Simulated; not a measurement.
# ZnO (P6_3mc): O_i (6-fold void), q = 0

One charge state (0) of a self-interstitial in ZnO (P6_3mc), run in a cell of 72 host atoms with 1 O put in.

Main program and level: unnamed code; plane-wave PAW DFT, r2SCAN; relaxation and single points of a defect supercell.

**1. Set-up**

The cell holds 73 atoms: 36 Zn and 37 O. Cell: a = 9.705 Å, b = 9.705 Å, c = 10.424 Å, α = 90.0°, β = 90.0°, γ = 120.0°. It derives from ZnO (space group P6_3mc). Nearest the centre at fractional (0.719, 0.772, 0.345): O73 at 0.00 Å, Zn70 at 1.89 Å, O68 at 1.89 Å, O67 at 1.90 Å, O43 at 1.90 Å, Zn65 at 1.90 Å, Zn41 at 1.90 Å, Zn62 at 2.92 Å.

The host's dielectric constants go in as inputs: (5.30, 5.30, 5.34) for the electrons alone, (10.07, 10.07, 10.93) with the ions, from a response run on this crystal (DFPT, PBEsol) at that run's own cell.

The cell's shortest repeat is 9.7 Å.

**2. Relaxing the atoms, r2SCAN**

Each atom starts 0.05 Å or so off its site in a random direction: a symmetric start keeps its symmetry, and would miss off-centre moves and Jahn–Teller distortions. Forces are taken at one point at (¼, ¼, ¼).

Contents of q0.relax/input.yaml:

```yaml
crystal:
  lattice:
    - [9.70468648, 0.0, 0.0]
    - [-4.85234324, 8.40450503, 0.0]
    - [0.0, 0.0, 10.424417]
  atoms:
    - { symbol: Zn, position: [0.22222222, 0.11111111, 0.25020876] }
    - { symbol: Zn, position: [0.11111111, 0.22222222, 0.00020876] }
    - { symbol: O, position: [0.22222222, 0.11111111, 0.43994624] }
    - { symbol: O, position: [0.11111111, 0.22222222, 0.18994624] }
    - { symbol: Zn, position: [0.22222222, 0.11111111, 0.75020876] }
    - { symbol: Zn, position: [0.11111111, 0.22222222, 0.50020876] }
    - { symbol: O, position: [0.22222222, 0.11111111, 0.93994624] }
    - { symbol: O, position: [0.11111111, 0.22222222, 0.68994624] }
    - { symbol: Zn, position: [0.22222222, 0.44444444, 0.25020876] }
    - { symbol: Zn, position: [0.11111111, 0.55555556, 0.00020876] }
    - { symbol: O, position: [0.22222222, 0.44444444, 0.43994624] }
    - { symbol: O, position: [0.11111111, 0.55555556, 0.18994624] }
    - { symbol: Zn, position: [0.22222222, 0.44444444, 0.75020876] }
    - { symbol: Zn, position: [0.11111111, 0.55555556, 0.50020876] }
    - { symbol: O, position: [0.22222222, 0.44444444, 0.93994624] }
    - { symbol: O, position: [0.11111111, 0.55555556, 0.68994624] }
    - { symbol: Zn, position: [0.22222222, 0.77777778, 0.25020876] }
    - { symbol: Zn, position: [0.11111111, 0.88888889, 0.00020876] }
    - { symbol: O, position: [0.22222222, 0.77777778, 0.43994624] }
    - { symbol: O, position: [0.11111111, 0.88888889, 0.18994624] }
    - { symbol: Zn, position: [0.22222222, 0.77777778, 0.75020876] }
    - { symbol: Zn, position: [0.11111111, 0.88888889, 0.50020876] }
    - { symbol: O, position: [0.22222222, 0.77777778, 0.93994624] }
    - { symbol: O, position: [0.11111111, 0.88888889, 0.68994624] }
    - { symbol: Zn, position: [0.55555556, 0.11111111, 0.25020876] }
    - { symbol: Zn, position: [0.44444444, 0.22222222, 0.00020876] }
    - { symbol: O, position: [0.55555556, 0.11111111, 0.43994624] }
    - { symbol: O, position: [0.44444444, 0.22222222, 0.18994624] }
    - { symbol: Zn, position: [0.55555556, 0.11111111, 0.75020876] }
    - { symbol: Zn, position: [0.44444444, 0.22222222, 0.50020876] }
    - { symbol: O, position: [0.55555556, 0.11111111, 0.93994624] }
    - { symbol: O, position: [0.44444444, 0.22222222, 0.68994624] }
    - { symbol: Zn, position: [0.55555556, 0.44444444, 0.25020876] }
    - { symbol: Zn, position: [0.44444444, 0.55555556, 0.00020876] }
    - { symbol: O, position: [0.55555556, 0.44444444, 0.43994624] }
    - { symbol: O, position: [0.44444444, 0.55555556, 0.18994624] }
    - { symbol: Zn, position: [0.55555556, 0.44444444, 0.75020876] }
    - { symbol: Zn, position: [0.44444444, 0.55555556, 0.50020876] }
    - { symbol: O, position: [0.55555556, 0.44444444, 0.93994624] }
    - { symbol: O, position: [0.44444444, 0.55555556, 0.68994624] }
    - { symbol: Zn, position: [0.55555556, 0.77777778, 0.25020876] }
    - { symbol: Zn, position: [0.44444444, 0.88888889, 0.00020876] }
    - { symbol: O, position: [0.55555556, 0.77777778, 0.43994624] }
    - { symbol: O, position: [0.44444444, 0.88888889, 0.18994624] }
    - { symbol: Zn, position: [0.55555556, 0.77777778, 0.75020876] }
    - { symbol: Zn, position: [0.44444444, 0.88888889, 0.50020876] }
    - { symbol: O, position: [0.55555556, 0.77777778, 0.93994624] }
    - { symbol: O, position: [0.44444444, 0.88888889, 0.68994624] }
    - { symbol: Zn, position: [0.88888889, 0.11111111, 0.25020876] }
    - { symbol: Zn, position: [0.77777778, 0.22222222, 0.00020876] }
    - { symbol: O, position: [0.88888889, 0.11111111, 0.43994624] }
    - { symbol: O, position: [0.77777778, 0.22222222, 0.18994624] }
    - { symbol: Zn, position: [0.88888889, 0.11111111, 0.75020876] }
    - { symbol: Zn, position: [0.77777778, 0.22222222, 0.50020876] }
    - { symbol: O, position: [0.88888889, 0.11111111, 0.93994624] }
    - { symbol: O, position: [0.77777778, 0.22222222, 0.68994624] }
    - { symbol: Zn, position: [0.88888889, 0.44444444, 0.25020876] }
    - { symbol: Zn, position: [0.77777778, 0.55555556, 0.00020876] }
    - { symbol: O, position: [0.88888889, 0.44444444, 0.43994624] }
    - { symbol: O, position: [0.77777778, 0.55555556, 0.18994624] }
    - { symbol: Zn, position: [0.88888889, 0.44444444, 0.75020876] }
    - { symbol: Zn, position: [0.77777778, 0.55555556, 0.50020876] }
    - { symbol: O, position: [0.88888889, 0.44444444, 0.93994624] }
    - { symbol: O, position: [0.77777778, 0.55555556, 0.68994624] }
    - { symbol: Zn, position: [0.88888889, 0.77777778, 0.25020876] }
    - { symbol: Zn, position: [0.77777778, 0.88888889, 0.00020876] }
    - { symbol: O, position: [0.88888889, 0.77777778, 0.43994624] }
    - { symbol: O, position: [0.77777778, 0.88888889, 0.18994624] }
    - { symbol: Zn, position: [0.88888889, 0.77777778, 0.75020876] }
    - { symbol: Zn, position: [0.77777778, 0.88888889, 0.50020876] }
    - { symbol: O, position: [0.88888889, 0.77777778, 0.93994624] }
    - { symbol: O, position: [0.77777778, 0.88888889, 0.68994624] }
    - { symbol: O, position: [0.719085, 0.771503, 0.345078] }
  host:
    repeats: [3, 3, 2]
    atoms:
      - { symbol: Zn, position: [0.66666667, 0.33333333, 0.50041752] }
      - { symbol: Zn, position: [0.33333333, 0.66666667, 0.00041752] }
      - { symbol: O, position: [0.66666667, 0.33333333, 0.87989248] }
      - { symbol: O, position: [0.33333333, 0.66666667, 0.37989248] }
basis:
  ecutwfc: 500
  xc_grid: 2
hamiltonian:
  xc: r2scan
  pseudopotentials: { kind: paw, paw: { folder: soft_1 } }
kpoints:
  mp_grid: { grid: [1, 1, 1], shift: [0.25, 0.25, 0.25] }
scf:
  occupations: { method: fixed }
  max_iter: 80
output:
  forces: true
  charged_corrections:
    epsilon: [5.3, 5.3, 5.34]
    static_epsilon: [10.07, 10.07, 10.93]
    defect_position: [0.719085, 0.771503, 0.345078]
relax:
  f_tol: 0.02
  max_steps: 80
  random_displacement: { amplitude: 0.05, seed: 3953 }
checkpoint:
  write: "../q0.relax.run"
  compress: false
  write_wavefunctions: true
  write_every: 100000
```

The run is started by

```console
> dft run input.yaml --threads 4 --pin off --max-ram 15073MiB --backend cpu --events-out ev --progress --plain --runs-dir out
```

Numbers of over 12 decimals in the logs are rounded to 6 here.

What it wrote:

```text
[... repeated set-up lines and file paths are left out, and long positions are rounded to six places ...]
Engine: dft, aarch64-unknown-linux-gnu
Pseudopotentials: kind: paw
Pseudopotential: Zn, paw, valence charge 12, recommended cutoff 500 eV (meta_gga), soft_1/Zn.paw
Pseudopotential: O, paw, valence charge 6, recommended cutoff 500 eV (meta_gga), soft_1/O.paw
Functional definition: r2SCAN
  parameter k0 = 0.174
  parameter k1 = 0.065
  parameter a1 = 4.9479
  exchange = r2scan_x(k0 = k0, k1 = k1, a1 = a1)
  correlation = r2scan_c
Crystal: 73 atoms, lattice volume = 850.248 Å³
Basis set: ecut = 500 eV, 21561 PW (Γ), exchange–correlation on 144×144×160 points (8 copies of the dense FFT grid, shifted against one another)
Bands: 400, of which v1, the nominal top of the filled ones, is band 327 counted from 1 (326 counted from 0)
Symmetry: 1 space group operations
k-points: 1
Non-local potential: Zn, projectors of the file, l = 0: 2, l = 1: 2, l = 2: 3, l = 3: 1
Non-local potential: O, projectors of the file, l = 0: 2, l = 1: 2, l = 2: 1
PAW form: soft (Blöchl's): semilocal exchange-correlation on the pseudo side does not see the compensation charge
PAW frozen core: Zn, regenerated for the run's functional (the file was generated under x = pbe(κ = 0.804, μ = 0.219515), c = pbe(β = 0.066725))
PAW frozen core: O, regenerated for the run's functional (the file was generated under x = pbe(κ = 0.804, μ = 0.219515), c = pbe(β = 0.066725))
PAW one-centre angular grid: Zn, 590 points (default); XC on 160 Gauss nodes
PAW one-centre angular grid: O, 302 points (default); XC on 160 Gauss nodes
Initial density: superposition of atomic densities (chi_scale 0.1, normalization cell, long waves kept (reshape's long-wave potential 0.38 eV rms))
Initial wavefunctions: pseudopotential atomic-orbital guess
Functional: x = r2scan, c = r2scan; τ floored in thin density (d = 2e-4 eV/Å³)
SCF iter   1: F=—  HF=-140797.666539 eV  |F-HF|=—  |Δ(HF+E_count)|=         —  Δρ=1.32e-1  dr2=1.06e2  dr2_τ=2.21e0  ethr=3.10e-3  ⟨swp⟩=4.0  Hψ=1460  notcnv=0  defer=71
preconditioner: auto → Resta (q_TF=auto, 2.612 Å⁻¹)  ε∞=5.8  [insulator: Δε(μ)=0.284 eV  Ē_g=14.867 eV  n_scr=242 (ndim 8)  ℏωp=32.6 eV  f_vac=0.000  ε∞_Penn≈5.8]
SCF iter   2: F=—  HF=-140779.919355 eV  |F-HF|=—  |Δ(HF+E_count)|=    1.77e1  Δρ=5.07e-2  dr2=1.84e1  dr2_τ=2.41e0  ethr=3.10e-3  ⟨swp⟩=5.0  Hψ=776  notcnv=0  defer=71
SCF iter   3: F=—  HF=-140777.197976 eV  |F-HF|=—  |Δ(HF+E_count)|=    2.72e0  Δρ=2.88e-2  dr2=5.26e0  dr2_τ=3.47e-1  ethr=2.82e-3  ⟨swp⟩=5.0  Hψ=770  notcnv=0  defer=69
SCF iter   4: F=—  HF=-140777.664787 eV  |F-HF|=—  |Δ(HF+E_count)|=   4.67e-1  Δρ=2.89e-2  dr2=4.74e0  dr2_τ=3.88e-1  ethr=8.04e-4  ⟨swp⟩=3.0  Hψ=766  notcnv=0  defer=71
SCF iter   5: F=—  HF=-140777.158591 eV  |F-HF|=—  |Δ(HF+E_count)|=   5.06e-1  Δρ=1.42e-2  dr2=9.19e-1  dr2_τ=3.89e-2  ethr=7.25e-4  ⟨swp⟩=3.0  Hψ=664  notcnv=0  defer=71
SCF iter   6: F=—  HF=-140777.373739 eV  |F-HF|=—  |Δ(HF+E_count)|=   2.15e-1  Δρ=2.24e-2  dr2=2.27e0  dr2_τ=1.47e-1  ethr=1.40e-4  ⟨swp⟩=3.0  Hψ=664  notcnv=0  defer=71  recentre
SCF iter   7: F=—  HF=-140777.254897 eV  |F-HF|=—  |Δ(HF+E_count)|=   1.19e-1  Δρ=1.03e-2  dr2=3.55e-1  dr2_τ=2.38e-2  ethr=1.40e-4  ⟨swp⟩=3.0  Hψ=766  notcnv=0  defer=71
SCF iter   8: F=—  HF=-140777.240691 eV  |F-HF|=—  |Δ(HF+E_count)|=   1.42e-2  Δρ=2.19e-3  dr2=2.01e-2  dr2_τ=1.06e-3  ethr=5.44e-5  ⟨swp⟩=2.0  Hψ=663  notcnv=0  defer=71
SCF iter   9: F=—  HF=-140777.240742 eV  |F-HF|=—  |Δ(HF+E_count)|=   5.08e-5  Δρ=3.27e-3  dr2=3.84e-2  dr2_τ=1.66e-3  ethr=3.07e-6  ⟨swp⟩=2.0  Hψ=663  notcnv=0  defer=71
SCF iter  10: F=—  HF=-140777.239930 eV  |F-HF|=—  |Δ(HF+E_count)|=   8.12e-4  Δρ=1.46e-3  dr2=7.94e-3  dr2_τ=3.68e-4  ethr=3.07e-6  ⟨swp⟩=2.0  Hψ=663  notcnv=0  defer=71
SCF iter  11: F=—  HF=-140777.240603 eV  |F-HF|=—  |Δ(HF+E_count)|=   6.74e-4  Δρ=3.72e-4  dr2=5.94e-4  dr2_τ=5.91e-5  ethr=1.21e-6  ⟨swp⟩=2.0  Hψ=662  notcnv=0  defer=66
SCF iter  12: F=—  HF=-140777.240705 eV  |F-HF|=—  |Δ(HF+E_count)|=   1.01e-4  Δρ=8.55e-4  dr2=2.43e-3  dr2_τ=1.03e-4  ethr=9.07e-8  ⟨swp⟩=2.0  Hψ=662  notcnv=0  defer=66
SCF iter  13: F=—  HF=-140777.240600 eV  |F-HF|=—  |Δ(HF+E_count)|=   1.05e-4  Δρ=2.53e-4  dr2=2.45e-4  dr2_τ=9.21e-6  ethr=9.07e-8  ⟨swp⟩=2.0  Hψ=661  notcnv=0  defer=66
SCF iter  14: F=-140777.240589 eV  HF=-140777.240588 eV  |F-HF|=2.20e-7  |Δ(HF+E_count)|=   1.15e-5  Δρ=2.30e-5  dr2=2.44e-6  dr2_τ=2.26e-7  ethr=1.53e-9  ⟨swp⟩=3.0  Hψ=1356  notcnv=0
SCF 1 converged in 14 iterations: F = -140777.240589 eV  dr2 = 2.44e-6
  greatest PAW one-centre occupation: 0.989 electrons in one spin orbital (limit 2), on the Zn atom at site 69 (counted from 0), in its partial waves of l = 2
relax step   1: F+E_penalty+E_count = -140777.24058852 eV  Δ(F+E_penalty+E_count) = +0.000e0 eV  max|allowed force component| = 4.164e0 eV/Å  Δτ_max = 0.0000 Å  (14 SCF iters, dr2 threshold 1.00e-5 eV, accepted)
[... the SCF cycles and remarks between the steps are left out from here to the last step ...]
relax step   2: F+E_penalty+E_count = -140779.41384731 eV  Δ(F+E_penalty+E_count) = -2.173e0 eV  max|allowed force component| = 1.969e0 eV/Å  Δτ_max = 0.1420 Å  (9 SCF iters, dr2 threshold 1.00e-4 eV, accepted)
relax step   3: F+E_penalty+E_count = -140780.48436637 eV  Δ(F+E_penalty+E_count) = -1.071e0 eV  max|allowed force component| = 5.065e-1 eV/Å  Δτ_max = 0.1949 Å  (7 SCF iters, dr2 threshold 1.00e-4 eV, accepted)
relax step   4: F+E_penalty+E_count = -140780.78060076 eV  Δ(F+E_penalty+E_count) = -2.962e-1 eV  max|allowed force component| = 1.215e0 eV/Å  Δτ_max = 0.2000 Å  (9 SCF iters, dr2 threshold 1.70e-5 eV, accepted)
relax step   5: F+E_penalty+E_count = -140780.97135694 eV  Δ(F+E_penalty+E_count) = -1.908e-1 eV  max|allowed force component| = 1.487e0 eV/Å  Δτ_max = 0.0985 Å  (6 SCF iters, dr2 threshold 9.77e-5 eV, accepted)
relax step   6: F+E_penalty+E_count = -140781.23626947 eV  Δ(F+E_penalty+E_count) = -2.649e-1 eV  max|allowed force component| = 1.501e0 eV/Å  Δτ_max = 0.1312 Å  (6 SCF iters, dr2 threshold 1.00e-4 eV, accepted)
relax step   7: F+E_penalty+E_count = -140781.59581053 eV  Δ(F+E_penalty+E_count) = -3.595e-1 eV  max|allowed force component| = 1.684e0 eV/Å  Δτ_max = 0.1995 Å  (6 SCF iters, dr2 threshold 1.00e-4 eV, accepted)
relax step   8: F+E_penalty+E_count = -140781.91699371 eV  Δ(F+E_penalty+E_count) = -3.212e-1 eV  max|allowed force component| = 6.468e-1 eV/Å  Δτ_max = 0.2000 Å  (7 SCF iters, dr2 threshold 1.00e-4 eV, accepted)
relax step   9: F+E_penalty+E_count = -140782.06954204 eV  Δ(F+E_penalty+E_count) = -1.525e-1 eV  max|allowed force component| = 2.216e-1 eV/Å  Δτ_max = 0.2000 Å  (7 SCF iters, dr2 threshold 6.17e-5 eV, accepted)
relax step  10: F+E_penalty+E_count = -140782.12366093 eV  Δ(F+E_penalty+E_count) = -5.412e-2 eV  max|allowed force component| = 2.336e-1 eV/Å  Δτ_max = 0.2000 Å  (8 SCF iters, dr2 threshold 5.77e-6 eV, accepted)
relax step  11: F+E_penalty+E_count = -140782.16832551 eV  Δ(F+E_penalty+E_count) = -4.466e-2 eV  max|allowed force component| = 2.089e-1 eV/Å  Δτ_max = 0.2000 Å  (7 SCF iters, dr2 threshold 6.41e-6 eV, accepted)
relax step  12: F+E_penalty+E_count = -140782.19972297 eV  Δ(F+E_penalty+E_count) = -3.140e-2 eV  max|allowed force component| = 2.848e-1 eV/Å  Δτ_max = 0.1950 Å  (6 SCF iters, dr2 threshold 3.49e-5 eV, accepted)
relax step  13: F+E_penalty+E_count = -140782.21523363 eV  Δ(F+E_penalty+E_count) = -1.551e-2 eV  max|allowed force component| = 2.445e-2 eV/Å  Δτ_max = 0.0885 Å  (5 SCF iters, dr2 threshold 6.49e-5 eV, accepted)
relax step  14: F+E_penalty+E_count = -140782.21525318 eV  Δ(F+E_penalty+E_count) = -1.955e-5 eV  max|allowed force component| = 2.385e-2 eV/Å  Δτ_max = 0.0000 Å  (5 SCF iters, accepted)
SCF iter   1: F=—  HF=-140782.210339 eV  |F-HF|=—  |Δ(HF+E_count)|=         —  Δρ=1.51e-3  dr2=5.92e-3  dr2_τ=2.23e-2  ethr=6.47e-6  ⟨swp⟩=5.0  Hψ=907  notcnv=0  defer=71
SCF iter   2: F=—  HF=-140782.214725 eV  |F-HF|=—  |Δ(HF+E_count)|=   4.39e-3  Δρ=7.50e-4  dr2=1.12e-3  dr2_τ=1.59e-4  ethr=9.05e-7  ⟨swp⟩=2.0  Hψ=765  notcnv=0  defer=71
SCF iter   3: F=—  HF=-140782.215046 eV  |F-HF|=—  |Δ(HF+E_count)|=   3.22e-4  Δρ=2.58e-4  dr2=2.01e-4  dr2_τ=3.35e-5  ethr=1.71e-7  ⟨swp⟩=3.0  Hψ=661  notcnv=0  defer=69
SCF iter   4: F=—  HF=-140782.215109 eV  |F-HF|=—  |Δ(HF+E_count)|=   6.28e-5  Δρ=4.24e-5  dr2=9.94e-6  dr2_τ=5.89e-7  ethr=3.08e-8  ⟨swp⟩=3.0  Hψ=661  notcnv=0  defer=67
SCF iter   5: F=—  HF=-140782.215817 eV  |F-HF|=—  |Δ(HF+E_count)|=   7.08e-4  Δρ=1.50e-5  dr2=1.77e-6  dr2_τ=9.73e-8  ethr=1.52e-9  ⟨swp⟩=2.0  Hψ=660  notcnv=0  defer=67
SCF iter   6: F=—  HF=-140782.215817 eV  |F-HF|=—  |Δ(HF+E_count)|=   1.36e-7  Δρ=8.63e-6  dr2=4.79e-7  dr2_τ=1.50e-8  ethr=2.70e-10  ⟨swp⟩=2.0  Hψ=660  notcnv=0  defer=67
SCF iter   7: F=-140782.215817 eV  HF=-140782.215817 eV  |F-HF|=1.83e-8  |Δ(HF+E_count)|=   9.49e-8  Δρ=2.42e-6  dr2=6.12e-8  dr2_τ=2.25e-9  ethr=1.53e-11  ⟨swp⟩=3.0  Hψ=1392  notcnv=0
SCF 15 converged in 7 iterations: F = -140782.215817 eV  dr2 = 6.12e-8
relax step  15: F+E_penalty+E_count = -140782.21581681 eV  Δ(F+E_penalty+E_count) = -5.636e-4 eV  max|allowed force component| = 8.844e-3 eV/Å  Δτ_max = 0.0158 Å  (7 SCF iters, accepted)
NSCF: frozen V_eff on 1 k-points
the band table was solved once a step of the walk had ended and its energy, with any forces and stress, was formed, with the checks that follow a solve (1570 applications of the Hamiltonian). They found nothing against the state; [...]
iter 1 solved again at ethr=9.35e-12 eV; its pass at ethr=3.10e-3 eV (dr2=6.12e-8 eV) is discarded
SCF iter   1: F=—  HF=-140782.215817 eV  |F-HF|=—  |Δ(HF+E_count)|=         —  Δρ=2.42e-6  dr2=6.11e-8  dr2_τ=2.26e-9  ethr=9.35e-12  ⟨swp⟩=1.0  Hψ=1109  notcnv=0
SCF iter   2: F=-140782.215817 eV  HF=-140782.215817 eV  |F-HF|=6.90e-9  |Δ(HF+E_count)|=   1.14e-9  Δρ=1.40e-6  dr2=2.72e-8  dr2_τ=5.23e-10  ethr=9.35e-12  ⟨swp⟩=3.0  Hψ=1058  notcnv=0
SCF 16 converged in 2 iterations: F = -140782.215817 eV  dr2 = 2.72e-8
NSCF: frozen V_eff on 1 k-points
the band table was solved once a step of the walk had ended and its energy, with any forces and stress, was formed, with the checks that follow a solve (1139 applications of the Hamiltonian). They found nothing against the state; [...]
SCF converged after 2 iterations
Free energy (F): -140782.215817 eV
Harris-Foulkes:  -140782.215817 eV  (|F-HF|=6.90e-9)
Internal energy: -140782.215817 eV  (E = F + TS)
E sigma→0 (E₀):  -140782.215817 eV
Fermi energy:    7.119133 eV
--- Per-component energies (eV) ---
  E_band       = 897.151259
  E_kinetic    = 11519.785927
  E_local      = -80213.195449  (includes V_loc(G=0)·N_el)
  E_nonlocal   = 31869.618158
  E_hartree    = 30247.428654
  E_xc         = -5118.558763
  E_vxc        = -5591.910221  (∫ρ·V_xc dr)
  E_paw        = -75171.637290  (= ΣΔE_a)
  E_vpaw       = -17511.792902  (= ΣTr[D̂ρ^β])
  E_aug_tail   = 0.011827  (compensation charges beyond the density's cutoff)
  E_vtau       = 329.777114  (kinetic-family band-sum trace: ∫τ·v_τ [+ j·A + Jᵃ·Aᵃ] dr)
  E_ewald      = -53907.912852
  E_core_change = -7.756029  (= ΣΔE_core)
  E_smearing   = -0.000000  (= −TS)
  E_closure    = 0.000000  (closes the sum)
  Σ components = -140782.215817   (vs F -140782.215817, Δ=0.00e0)
--- Forces (eV/Å), atoms counted from 1 ---
  atom   1  Zn     0.00027583    -0.00068120     0.00392602
  atom   2  Zn    -0.00045348    -0.00001304     0.00341296
  [... 35 atoms left out ...]
  atom  38  Zn     0.00119449     0.00022015    -0.00268714
  [... 2 atoms left out ...]
  atom  41  Zn     0.00177879     0.00092792     0.00186642
  [... 1 atom left out ...]
  atom  43  O     -0.00332861     0.00021842    -0.00011265
  [... 16 atoms left out ...]
  atom  60  O      0.00174679    -0.00087345    -0.00311179
  [... 1 atom left out ...]
  atom  62  Zn    -0.00355298     0.00047665    -0.00673645
  [... 2 atoms left out ...]
  atom  65  Zn    -0.00266821    -0.00121424     0.00161857
  [... 1 atom left out ...]
  atom  67  O     -0.00140100     0.00077809     0.00070283
  atom  68  O     -0.00049761     0.00195163    -0.00098150
  [... 1 atom left out ...]
  atom  70  Zn    -0.00259759     0.00133263    -0.00407390
  [... 2 atoms left out ...]
  atom  73  O      0.00748579    -0.00270560     0.00918094
  max |Σ_I F_I| component: 2.62e-2 eV/Å
--- Band table (eV) ---
  k-point 0: bands = ["-15.2162", "-12.0484", "-11.9305", "-11.9073", [... 392 left out ...] "17.8578", "17.8811", "17.9114", "17.9905"]
--- Relaxed structure (15 steps of the walk, 15 accepted, 0 SCFs on fresh bases) ---
  F+E_penalty+E_count = -140782.21581681 eV   max|allowed force component| = 8.844e-3 eV/Å
  atoms:
    - { symbol: Zn, position: [0.218160, 0.107998, 0.248294] }
    - { symbol: Zn, position: [0.108703, 0.223122, 0.000854] }
    [... 35 atoms left out ...]
    - { symbol: Zn, position: [0.442827, 0.557363, 0.498257] }
    [... 2 atoms left out ...]
    - { symbol: Zn, position: [0.555782, 0.778975, 0.248219] }
    [... 1 atom left out ...]
    - { symbol: O, position: [0.543881, 0.777381, 0.437536] }
    [... 16 atoms left out ...]
    - { symbol: O, position: [0.775436, 0.551908, 0.182266] }
    [... 1 atom left out ...]
    - { symbol: Zn, position: [0.762643, 0.527113, 0.511098] }
    [... 2 atoms left out ...]
    - { symbol: Zn, position: [0.886383, 0.778429, 0.219369] }
    [... 1 atom left out ...]
    - { symbol: O, position: [0.912926, 0.751652, 0.497267] }
    - { symbol: O, position: [0.771842, 0.892867, 0.176932] }
    [... 1 atom left out ...]
    - { symbol: Zn, position: [0.759434, 0.905134, 0.503982] }
    [... 2 atoms left out ...]
    - { symbol: O, position: [0.852460, 0.811892, 0.395967] }
```

The job ended after 7.7 min (4 threads of Arm Neoverse V2, shared host; peak memory 2.9 GiB).

(Continued in part 2 of 2.)

[Logs are printed without paths, hosts, clocks, repeated set-up lines and the standing remarks that a program may print on its own settings, such as how far it seeks lower states.]

[Hosts, paths, dates, database ids (printed as entryN), source tags and the programs' standing remarks are cut or masked in the printed files.]

[A defect's name tells the site on which it was built; relaxed atoms can leave that site.]

[For some hosts the program warned that the k-mesh of the response run may be too coarse for force constants and the static dielectric constant; such warnings are not shown here.]
